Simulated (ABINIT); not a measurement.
**Quasiparticle gap of AlPO4 (P2_1) in ABINIT**

Aim: the G0W0 gap of AlPO4 (P2_1) on LDA, step by step.

Method: LDA and many-body steps on it, plane waves, in ABINIT 10.8.3.

### 1. Set-up

The structure is monoclinic, space group P2_1 (No. 4). Conventional cell: a = 4.982 Å, b = 8.271 Å, c = 5.061 Å, α = 90.00°, β = 118.56°, γ = 90.00°. Al has 4 O at 1.72 to 1.74 Å nearest. Nearest to P lie 4 O at 1.51 to 1.53 Å. O has 1 P at 1.53 Å and 1 Al at 1.74 Å nearest. Nearest to O lie 1 P at 1.52 Å and 1 Al at 1.73 Å. Nearest to O lie 1 P at 1.51 Å and 1 Al at 1.72 Å. O has 1 P at 1.52 Å and 1 Al at 1.74 Å nearest. Farther neighbours and most contacts between anions are not listed.

The cell and positions are those that the Materials Project relaxed with its own functionals (PBE, PBE+U or r2SCAN), kept fixed.

### 2. Ground state

This step: ABINIT 10.8.3; DFT, LDA, plane waves, norm-conserving pseudopotentials.

The ground-state density comes first.

The input, run.abi:

```
acell 3*1.0 Angstrom
rprim 
  4.981947676800 0.000000000000 0.000000000000
  0.000000000000 8.271286500000 0.000000000000
  -2.419651354900 0.000000000000 4.445200511600
ntypat 3
znucl 13 15 8
natom 12
typat 1 1 2 2 3 3 3 3 3 3 3 3
xred 
  0.420469880000 0.932133480000 0.654583590000
  0.579530120000 0.432133480000 0.345416410000
  0.252002900000 0.558387370000 0.689616280000
  0.747997100000 0.058387370000 0.310383720000
  0.434498390000 0.445845930000 0.596029410000
  0.565501610000 0.945845930000 0.403970590000
  0.912471040000 0.544283100000 0.470576670000
  0.087528960000 0.044283100000 0.529423330000
  0.350937910000 0.731688160000 0.690768960000
  0.649062090000 0.231688160000 0.309231040000
  0.691226500000 0.010961970000 0.997252920000
  0.308773500000 0.510961970000 0.002747080000
pp_dirpath "pseudos"
pseudos "Al.upf, P.upf, O.upf"
ecut 36
ngkpt 4 2 4
nshiftk 1
shiftk 0 0 0
kptopt 1
chksymbreak 0
nband 42
occopt 1
tolvrs 1e-08
nstep 60
prtwf 0
optforces 0
optstress 0
indata_prefix "in"
outdata_prefix "out"
tmpdata_prefix "tmp"
```

Started as:

```console
$ OMP_NUM_THREADS=1 mpirun -n 4 abinit run.abi > log
```

Numbers of over 12 decimals in the logs are rounded to 6 here.

Output:

```text
.Version 10.8.3 of ABINIT. v10.8.2 released Aug 2026.

 Symmetries : space group P2_1 (#  4); Bravais mP (primitive monocl.)
================================================================================
 Values of the parameters that define the memory need of the present run
     intxc =       0    ionmov =       0      iscf =       7    lmnmax =       6
     lnmax =       6     mgfft =      90  mpssoang =       3    mqgrid =    4222
     natom =      12  nloc_mem =       1    nspden =       1   nspinor =       1
    nsppol =       1      nsym =       2    n1xccc =    2501    ntypat =       3
    occopt =       1   xclevel =       1
-    mband =          42        mffmem =           1         mkmem =           5
       mpw =       12782          nfft =      262440          nkpt =          20
================================================================================
  Rough estimation (10% accuracy) of disk space for files :
================================================================================

--------------------------------------------------------------------------------
------------- Echo of variables that govern the present computation ------------
--------------------------------------------------------------------------------
 -outvars: echo values of preprocessed input variables --------
            acell      1.8897261259E+00  1.8897261259E+00  1.8897261259E+00 Bohr

      chksymbreak           0
             ecut      3.60000000E+01 Hartree
-          fftalg         312

              ixc       -1012
              kpt      0.00000000E+00  0.00000000E+00  0.00000000E+00
                       2.50000000E-01  0.00000000E+00  0.00000000E+00
                       5.00000000E-01  0.00000000E+00  0.00000000E+00
                       0.00000000E+00  5.00000000E-01  0.00000000E+00
                       2.50000000E-01  5.00000000E-01  0.00000000E+00
                       5.00000000E-01  5.00000000E-01  0.00000000E+00
                       0.00000000E+00  0.00000000E+00  2.50000000E-01
                       2.50000000E-01  0.00000000E+00  2.50000000E-01
                       5.00000000E-01  0.00000000E+00  2.50000000E-01
   [... 9 further rows ...]
                       2.50000000E-01  5.00000000E-01  5.00000000E-01
                       5.00000000E-01  5.00000000E-01  5.00000000E-01
         kptrlatt        4    0    0      0    2    0      0    0    4
          kptrlen      3.12609324E+01
P           mkmem           5
            natom          12
            nband          42
            ngfft          54      90      54
             nkpt          20
            nstep          60
             nsym           2
           ntypat           3
              occ      2.000000  2.000000  2.000000  2.000000  2.000000  2.000000
                       2.000000  2.000000  2.000000  2.000000  2.000000  2.000000
                       2.000000  2.000000  2.000000  2.000000  2.000000  2.000000
                       2.000000  2.000000  2.000000  2.000000  2.000000  2.000000
                       2.000000  2.000000  2.000000  2.000000  2.000000  2.000000
                       2.000000  2.000000  0.000000  0.000000  0.000000  0.000000
                       0.000000  0.000000  0.000000  0.000000  0.000000  0.000000
        optforces           0
        optstress           0
            prtwf           0
            rprim      4.9819476768E+00  0.0000000000E+00  0.0000000000E+00
[...]
spgroup           4

           tolvrs      1.00000000E-08

             xred      4.2046988000E-01  9.3213348000E-01  6.5458359000E-01
[...]
znucl       13.00000   15.00000    8.00000

================================================================================

 chkinp: Checking input parameters for consistency.

================================================================================
== DATASET  1 ==================================================================
-   mpi_nproc: 4, omp_nthreads: 1 (-1 if OMP is not activated)

--- !DatasetInfo
iteration_state: {dtset: 1, }
dimensions: {natom: 12, nkpt: 20, mband: 42, nsppol: 1, nspinor: 1, nspden: 1, mpw: 12782, }
cutoff_energies: {ecut:  36.0, pawecutdg:  -1.0, }
electrons: {nelect:   6.40000000E+01, charge:   0.00000000E+00, occopt:   1.00000000E+00, tsmear:   1.00000000E-02, }

 Real(R)+Recip(G) space primitive vectors, cartesian coordinates (Bohr,Bohr^-1):
 R(1)=  9.4145167  0.0000000  0.0000000  G(1)=  0.1062189  0.0000000  0.0578180
 R(2)=  0.0000000 15.6304662  0.0000000  G(2)=  0.0000000  0.0639776  0.0000000
 R(3)= -4.5724784  0.0000000  8.4002115  G(3)=  0.0000000  0.0000000  0.1190446
 Unit cell volume ucvol=  1.2361187E+03 bohr^3
 Angles (23,13,12)=  9.00000000E+01  1.18560733E+02  9.00000000E+01 degrees

 getcut: wavevector=  0.0000  0.0000  0.0000  ngfft=  54  90  54
         ecut(hartree)=     36.000   => boxcut(ratio)=   2.09059

--- Pseudopotential description ------------------------------------------------
- Al Generated using ONCVPSP code by D. R. Hamann
- 13.00000   3.00000  180309                  znucl, zion, pspdat
12 -1012 2 -1 1854                            pspcod,pspxc,lmax,lloc,mmax
     nproj     2     2     2
  pspatm : epsatm=    0.57439143
         --- l  ekb(1:nproj) -->
[...]
pspatm : epsatm=    6.27558587
         --- l  ekb(1:nproj) -->
[...]
2   -1.033686
 pspatm: atomic psp has been read  and splines computed

   4.18667105E+03                                ecore*ucvol(ha*bohr**3)
--------------------------------------------------------------------------------

_setup2: Arith. and geom. avg. npw (full set) are   12753.344   12753.334

================================================================================

--- !BeginCycle
iteration_state: {dtset: 1, }
solver: {iscf: 7, nstep: 60, nline: 4, wfoptalg: 0, }
tolerances: {tolvrs: 1.00E-08, }

     iter   Etot(hartree)      deltaE(h)  residm     vres2
 ETOT  1  -150.34348721735    -1.503E+02 1.310E-01 2.084E+03
 ETOT  2  -150.59042660081    -2.469E-01 1.483E-02 1.595E+03
 ETOT  3  -151.24386686510    -6.534E-01 7.082E-03 2.511E+01
 ETOT  4  -151.24949074285    -5.624E-03 4.652E-03 1.603E+00
 ETOT  5  -151.24953907618    -4.833E-05 2.038E-03 2.684E-01
 ETOT  6  -151.24954794975    -8.874E-06 3.518E-03 1.092E-01
 ETOT  7  -151.24956754882    -1.960E-05 1.111E-03 5.737E-03
 ETOT  8  -151.24956801886    -4.700E-07 1.036E-03 3.686E-04
 ETOT  9  -151.24956803255    -1.369E-08 6.836E-04 4.260E-05
 ETOT 10  -151.24956803341    -8.578E-10 5.773E-04 1.013E-05
 ETOT 11  -151.24956803524    -1.825E-09 3.549E-04 2.215E-06
 ETOT 12  -151.24956803553    -2.954E-10 3.042E-04 1.023E-07
 ETOT 13  -151.24956803553     2.842E-13 1.873E-04 5.325E-09

 At SCF step   13       vres2   =  5.32E-09 < tolvrs=  1.00E-08 =>converged.

--- !ResultsGS
iteration_state: {dtset: 1, }
comment   : Summary of ground state results
lattice_vectors:
- [  9.4145167,   0.0000000,   0.0000000, ]
- [  0.0000000,  15.6304662,   0.0000000, ]
- [ -4.5724784,   0.0000000,   8.4002115, ]
lattice_lengths: [   9.41452,   15.63047,    9.56405, ]
lattice_angles: [ 90.000, 118.561,  90.000, ] # degrees, (23, 13, 12)
lattice_volume:   1.2361187E+03
convergence: {deltae:  2.842E-13, res2:  5.325E-09, residm:  1.873E-04, diffor:  0.000E+00, }
etotal    :  -1.51249568E+02
entropy   :   0.00000000E+00
fermie    :  -3.69475815E-02
cartesian_stress_tensor: null
pressure_GPa: null
xred      :
- [  4.2047E-01,   9.3213E-01,   6.5458E-01, Al]
- [  5.7953E-01,   4.3213E-01,   3.4542E-01, Al]
- [  2.5200E-01,   5.5839E-01,   6.8962E-01,  P]
- [  7.4800E-01,   5.8387E-02,   3.1038E-01,  P]
- [  4.3450E-01,   4.4585E-01,   5.9603E-01,  O]
- [  5.6550E-01,   9.4585E-01,   4.0397E-01,  O]
- [  9.1247E-01,   5.4428E-01,   4.7058E-01,  O]
- [  8.7529E-02,   4.4283E-02,   5.2942E-01,  O]
- [  3.5094E-01,   7.3169E-01,   6.9077E-01,  O]
- [  6.4906E-01,   2.3169E-01,   3.0923E-01,  O]
- [  6.9123E-01,   1.0962E-02,   9.9725E-01,  O]
- [  3.0877E-01,   5.1096E-01,   2.7471E-03,  O]
cartesian_forces: null
force_length_stats: {min: null, max: null, mean: null, }

 Integrated electronic density in atomic spheres:
 ------------------------------------------------
 Atom  Sphere_radius  Integrated_density
[...]
================================================================================

 ----iterations are completed or convergence reached----

 Mean square residual over all n,k,spin=   94.549E-08; max=  18.731E-05
 reduced coordinates (array xred) for   12 atoms
[...]
0.087528960000      0.044283100000      0.529423330000
       0.350937910000      0.731688160000      0.690768960000
       0.649062090000      0.231688160000      0.309231040000
       0.691226500000      0.010961970000      0.997252920000
       0.308773500000      0.510961970000      0.002747080000
 rms dE/dt=  0.0000E+00; max dE/dt=  0.0000E+00; dE/dt below (all hartree)
    1       0.000000000000      0.000000000000      0.000000000000
    2       0.000000000000      0.000000000000      0.000000000000
    3       0.000000000000      0.000000000000      0.000000000000
    4       0.000000000000      0.000000000000      0.000000000000
    5       0.000000000000      0.000000000000      0.000000000000
    6       0.000000000000      0.000000000000      0.000000000000
    7       0.000000000000      0.000000000000      0.000000000000
    8       0.000000000000      0.000000000000      0.000000000000
    9       0.000000000000      0.000000000000      0.000000000000
   10       0.000000000000      0.000000000000      0.000000000000
[...]
cartesian coordinates (angstrom) at end:
[...]
8     -0.844955     0.366278     2.353393
    9      0.076934     6.052002     3.070607
   10      2.485362     1.916359     1.374594
   11      1.030650     0.090670     4.432989
   12      1.531646     4.226313     0.012211
 length scales=  1.889726125908  1.889726125908  1.889726125908 bohr
              =  1.000000000000  1.000000000000  1.000000000000 angstroms
 prteigrs : about to open file out_EIG
 Fermi (or HOMO) energy (hartree) =  -0.03695   Average Vxc (hartree)=  -0.31393
 Eigenvalues (hartree) for nkpt=  20  k points:
 kpt#   1, nband= 42, wtk=  0.03125, kpt=  0.0000  0.0000  0.0000 (reduced coord)
  -0.77710   -0.77092   -0.68490   -0.67283   -0.67173   -0.67165   -0.67064   -0.67042
  -0.38065   -0.34338   -0.27682   -0.25455   -0.25077   -0.24574   -0.24545   -0.23776
  -0.14858   -0.13885   -0.13518   -0.12814   -0.12191   -0.11162   -0.10833   -0.10744
  -0.10682   -0.10605   -0.07450   -0.05943   -0.05542   -0.04837   -0.04163   -0.03695
   0.16588    0.24903    0.26884    0.29074    0.29192    0.30806    0.32460    0.33789
   0.34663    0.35413
 prteigrs : prtvol=0 or 1, do not print more k-points.

--- !EnergyTerms
iteration_state     : {dtset: 1, }
comment             : Components of total free energy in Hartree
kinetic             :  9.85480328732268E+01
hartree             :  6.62183433612045E+01
xc                  : -4.00126120093299E+01
Ewald energy        : -7.44339624999869E+01
psp_core            :  3.38694898994072E+00
local_psp           : -1.84905402311042E+02
non_local_psp       : -2.00509164395449E+01
total_energy        : -1.51249568035532E+02
total_energy_eV     : -4.11571041535263E+03
band_energy         : -1.87704869164348E+01

== END DATASET(S) ==============================================================
================================================================================

 -outvars: echo values of variables after computation  --------
           etotal     -1.5124956804E+02
            nband          42
             nkpt          20
          spgroup           4
 [... the other variables as echoed above ...]

 Calculation completed.
```

Wall time 3 min (4 MPI ranks of Arm Neoverse V1, shared host); peak memory 0.63 GiB.

This step gave:

* total energy: -4115.7104 eV
* gap: 5.519 eV
* k of the valence top: 0, 0, 0
* k of the conduction bottom: 0, 0, 0
* least direct gap: 5.519 eV

The gap is direct, at Γ.

(Part 1 of 3 ends here.)

[Paths, hosts, dates, memory and timing lines, banners, echoed tables and standing remarks are left out of the program output.]

[Logs are printed without paths, hosts, clocks, repeated set-up lines and the standing remarks that a program may print on its own settings, such as how far it seeks lower states.]

[Runs of the session that timed out or met a known fault of the program may be left out.]

[Hosts, paths, dates, database ids (printed as entryN), source tags and the programs' standing remarks are cut or masked in the printed files.]

[G0W0 gaps are taken among the corrected bands and points alone; a level outside them can change the order at an edge.]

[Where the unnamed code stands beside ABINIT at settings called matched, ABINIT's density can come from a denser mesh and the files from another edition; pairs whose starting gaps differed by over 0.03 eV were left out, so agreement reads better than it is.]
